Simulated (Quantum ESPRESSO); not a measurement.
# NiF2: parallel and opposed starts

Wanted: the moments of NiF2 and the energy of each order that was tried.

Main program and level: Quantum ESPRESSO 7.5; PBE; plane waves with GBRV 1.5 PBE potentials, no spin-orbit coupling.

This is a report of a sequence of runs, with most program output left out.

## 1. The starting structure

It takes space group Pnnm (No. 58, orthorhombic). Conventional cell: a = 4.585 Å, b = 4.676 Å, c = 3.080 Å, α = 90.00°, β = 90.00°, γ = 90.00°. Nearest to Ni lie 6 F at 1.99 to 2.01 Å. F has 3 Ni at 1.99 to 2.01 Å nearest. Farther neighbours and most contacts between anions are not listed.

Structure file:

```cif
data_structure
_symmetry_space_group_name_H-M 'P 1'
_symmetry_Int_Tables_number 1
_cell_length_a 4.5849
_cell_length_b 4.6763
_cell_length_c 3.0795
_cell_angle_alpha 90.000
_cell_angle_beta 90.000
_cell_angle_gamma 90.000
_cell_volume 66.03
loop_
_atom_site_label
_atom_site_type_symbol
_atom_site_fract_x
_atom_site_fract_y
_atom_site_fract_z
_atom_site_occupancy
Ni1 Ni 0.00000 0.00000 0.00000 1
Ni2 Ni 0.50000 0.50000 0.50000 1
F3 F 0.28789 0.31917 0.00000 1
F4 F 0.21211 0.81917 0.50000 1
F5 F 0.71211 0.68083 0.00000 1
F6 F 0.78789 0.18083 0.50000 1
```

The cell comes from Materials Project 2023-11-01, a database of computed structures, and need not be the stable phase.

## 2. Start 1: ferro ++

The signs are those of the starting moments on the seeded atoms, the atoms that are given a moment.

Contents of pw.in:

```
&CONTROL
  calculation = 'scf'
  prefix = 'pwscf'
  outdir = './tmp'
  pseudo_dir = './pseudo'
  disk_io = 'nowf'
  tprnfor = .true.
  tstress = .true.
/
&SYSTEM
  ibrav = 0
  nat = 6
  ntyp = 2
  ecutwfc = 40
  ecutrho = 280
  nbnd = 45
  occupations = 'smearing'
  smearing = 'fd'
  degauss = 0.00367493
  nspin = 2
  starting_magnetization(1) = 0.1111
  starting_magnetization(2) = 0
/
&ELECTRONS
  conv_thr = 1.2d-08
  electron_maxstep = 150
  mixing_beta = 0.3
/
ATOMIC_SPECIES
Ni     58.6934 ni_pbe_v1.4.uspp.F.UPF
F      18.9984 f_pbe_v1.4.uspp.F.UPF
CELL_PARAMETERS angstrom
   4.5849407700    0.0000000000    0.0000000000
   0.0000000000    4.6763261400    0.0000000000
   0.0000000000    0.0000000000    3.0795428000
ATOMIC_POSITIONS crystal
Ni      0.0000000000    0.0000000000    0.0000000000
Ni      0.5000000000    0.5000000000    0.5000000000
F       0.2878925700    0.3191676300    0.0000000000
F       0.2121074300    0.8191676300    0.5000000000
F       0.7121074300    0.6808323700    0.0000000000
F       0.7878925700    0.1808323700    0.5000000000
K_POINTS automatic
8 8 8 0 0 0
```

Launch:

```sh
$ OMP_NUM_THREADS=1 mpirun -n 2 pw.x -nk 2 -in pw.in > pw.out
```

Wall time 3.1 min (2 MPI ranks of Arm Neoverse V2, shared host); peak memory 0.58 GiB; 6.3 min of CPU time.

Spin moment in the atom's sphere by atom:

```tsv
atom	spin moment in the atom's sphere (μB)
Ni1	1.68
Ni2	1.68
F3	0.14
F4	0.14
F5	0.14
F6	0.14
```

Read from the output:

```
smearing term TS       : 8.73e-5 eV
pressure               : 2.755 GPa
magnetization          : 4 μB
absolute magnetization : 4.063 μB
final state            : ferromagnetic
```

## 3. Run 2 (antiferro +−)

Edit pw.in of step 2 so:

```diff
@@ -12,6 +12,6 @@
   nat = 6
-  ntyp = 2
+  ntyp = 3
   ecutwfc = 40
   ecutrho = 280
-  nbnd = 45
+  nbnd = 43
   occupations = 'smearing'
@@ -21,3 +21,4 @@
   starting_magnetization(1) = 0.1111
-  starting_magnetization(2) = 0
+  starting_magnetization(2) = -0.1111
+  starting_magnetization(3) = 0
 /
@@ -29,3 +30,4 @@
 ATOMIC_SPECIES
-Ni     58.6934 ni_pbe_v1.4.uspp.F.UPF
+Ni1    58.6934 ni_pbe_v1.4.uspp.F.UPF
+Ni2    58.6934 ni_pbe_v1.4.uspp.F.UPF
 F      18.9984 f_pbe_v1.4.uspp.F.UPF
@@ -36,4 +38,4 @@
 ATOMIC_POSITIONS crystal
-Ni      0.0000000000    0.0000000000    0.0000000000
-Ni      0.5000000000    0.5000000000    0.5000000000
+Ni1     0.0000000000    0.0000000000    0.0000000000
+Ni2     0.5000000000    0.5000000000    0.5000000000
 F       0.2878925700    0.3191676300    0.0000000000
```

Run time: 4 min. Hardware: 2 MPI ranks; peak memory 0.62 GiB.

Spin moment in the atom's sphere by atom:

```tsv
atom	spin moment in the atom's sphere (μB)
Ni1	1.59
Ni2	-1.59
F3	-0.05
F4	0.05
F5	-0.05
F6	0.05
```

Numbers from this step:

| Item | Value |
| --- | --- |
| smearing term TS | 1.34e-6 eV |
| pressure | 1.963 GPa |
| magnetization | 0 μB |
| absolute magnetization | 3.645 μB |
| final state | antiferromagnetic |

## 4. Start 3: no spin polarisation

Edit pw.in of step 3 so:

```diff
@@ -12,3 +12,3 @@
   nat = 6
-  ntyp = 3
+  ntyp = 2
   ecutwfc = 40
@@ -19,6 +19,2 @@
   degauss = 0.00367493
-  nspin = 2
-  starting_magnetization(1) = 0.1111
-  starting_magnetization(2) = -0.1111
-  starting_magnetization(3) = 0
 /
@@ -30,4 +26,3 @@
 ATOMIC_SPECIES
-Ni1    58.6934 ni_pbe_v1.4.uspp.F.UPF
-Ni2    58.6934 ni_pbe_v1.4.uspp.F.UPF
+Ni     58.6934 ni_pbe_v1.4.uspp.F.UPF
 F      18.9984 f_pbe_v1.4.uspp.F.UPF
@@ -38,4 +33,4 @@
 ATOMIC_POSITIONS crystal
-Ni1     0.0000000000    0.0000000000    0.0000000000
-Ni2     0.5000000000    0.5000000000    0.5000000000
+Ni      0.0000000000    0.0000000000    0.0000000000
+Ni      0.5000000000    0.5000000000    0.5000000000
 F       0.2878925700    0.3191676300    0.0000000000
```

Elapsed: 82 s, on 2 MPI ranks; peak memory 0.31 GiB.

Read from the output:

```yaml
smearing_term_ts: 0.04851 eV
pressure: -0.5302 GPa
final_state: non-magnetic (no spin polarisation)
```

## 5. A faulty input

As a test, an input with a fault in it is run.

Edit pw.in of step 4 so:

```diff
@@ -15,3 +15,3 @@
   ecutrho = 280
-  nbnd = 43
+  nbnd = 45
   occupations = 'smearing'
@@ -19,2 +19,6 @@
   degauss = 0.00367493
+  nspin = 2
+  tot_magnetization = 400
+  starting_magnetization(1) = 0.1111
+  starting_magnetization(2) = 0
 /
@@ -22,3 +26,3 @@
   conv_thr = 1.2d-08
-  electron_maxstep = 150
+  electron_maxstep = 75
   mixing_beta = 0.3
```

Run time: 0.59 s. Hardware: 2 MPI ranks; peak memory 0.08 GiB.

The program refused the input before any cycle.

The program's message: “setup (1): too few spin up bands”

The fault put into the input: tot_magnetization larger than the electron count.

## 6. Ranking

An order is kept where moments of 0.15 μB or more survive with the typed signs; meshes match where a doubled cell samples the same k points as the first cell.

Orders:

```tsv
start	final state	typed order kept	energy over the lowest (meV a seeded atom)	largest site moment (μB)	net moment (μB a cell of the first run)	mesh matched	CPU time (s)
ferro ++	ferromagnetic	yes	62.7	1.676	4	yes	376.7
antiferro +-	antiferromagnetic	yes	0	1.592	0	yes	479.9
no spin polarisation	non-magnetic	-	651.8	0	0	yes	164.1
```

## 7. The lowest state again, with its states saved

Contents of pw.in:

```
&CONTROL
  calculation = 'scf'
  prefix = 'pwscf'
  outdir = './tmp'
  pseudo_dir = './pseudo'
  disk_io = 'low'
  tprnfor = .true.
  tstress = .true.
/
&SYSTEM
  ibrav = 0
  celldm(1) = 8
  nat = 6
  ntyp = 3
  ecutwfc = 40
  ecutrho = 280
  nbnd = 47
  occupations = 'smearing'
  smearing = 'fd'
  degauss = 0.00367493
  nspin = 2
  starting_magnetization(1) = 0.1111
  starting_magnetization(2) = -0.1111
  starting_magnetization(3) = 0
/
&ELECTRONS
  conv_thr = 1.2d-08
  electron_maxstep = 150
  mixing_beta = 0.3
/
ATOMIC_SPECIES
Ni1    58.6934 ni_pbe_v1.4.uspp.F.UPF
Ni2    58.6934 ni_pbe_v1.4.uspp.F.UPF
F      18.9984 f_pbe_v1.4.uspp.F.UPF
CELL_PARAMETERS alat
   1.0830352941163    0.0000000000000    0.0000000000000
   0.0000000000000    1.1046219592535    0.0000000000000
   0.0000000000000    0.0000000000000    0.7274365601329
ATOMIC_POSITIONS crystal
Ni1     0.0000000000    0.0000000000    0.0000000000
Ni2     0.5000000000    0.5000000000    0.5000000000
F       0.2878925700    0.3191676300    0.0000000000
F       0.2121074300    0.8191676300    0.5000000000
F       0.7121074300    0.6808323700    0.0000000000
F       0.7878925700    0.1808323700    0.5000000000
K_POINTS automatic
8 8 8 0 0 0
```

Run time: 4.4 min. Hardware: 2 MPI ranks; peak memory 0.73 GiB; 8.7 min of CPU time.

This step gave:

| Quantity | Value |
| --- | --- |
| smearing term TS | 1.35e-6 eV |
| pressure | 1.990 GPa |
| magnetization | 0 μB |
| absolute magnetization | 3.645 μB |
| final state | antiferromagnetic |
| largest moment | 1.592 μB |

## 8. Another way to count moments

projwfc.x projects the saved states on orthogonalised atomic orbitals of the pseudopotential files.

Elapsed: 4.9 s, on 2 MPI ranks; peak memory 0.21 GiB.

```tsv
atom	moment in the sphere (μB)	Löwdin moment (μB)	Löwdin charge (e)
Ni1	1.592	1.621	17.488
Ni2	-1.592	-1.621	17.488
F3	-0.047	-0.050	7.232
F4	0.047	0.050	7.232
F5	-0.047	-0.050	7.232
F6	0.047	0.050	7.232
```

## 9. Results

```
lowest state found      : antiferromagnetic (from antiferro +-)
largest site moment     : 1.59 μB
next state with moments : ferromagnetic, 62.7 meV a seeded atom higher
state without moments   : 652 meV a seeded atom higher
```

What this shows: Forming the moments gains more than four times the spread of the orders, as local moments do. The largest moment reads 1.59 μB in the sphere and 1.62 μB by Löwdin projection; a site moment hangs on how space is shared out. Only these 3 starts were compared; other wavevectors, canted and longer-period orders were not. No Hubbard term acts here. In such compounds local and semilocal functionals without one often delocalise the d electrons, and can shrink or lose moments and miss the size, sign and order of the couplings.

[Logs and program files are shortened in this print: banners, set-up blocks, solver, clock and traceback lines can be left out without a mark of their own.]

[Logs are printed without paths, hosts, clocks, repeated set-up lines and the standing remarks that a program may print on its own settings, such as how far it seeks lower states.]

[Hosts, paths, dates, database ids (printed as entryN), source tags and the programs' standing remarks are cut or masked in the printed files.]

[Where a cell is said to come from a database of computed structures, the database is the Materials Project.]
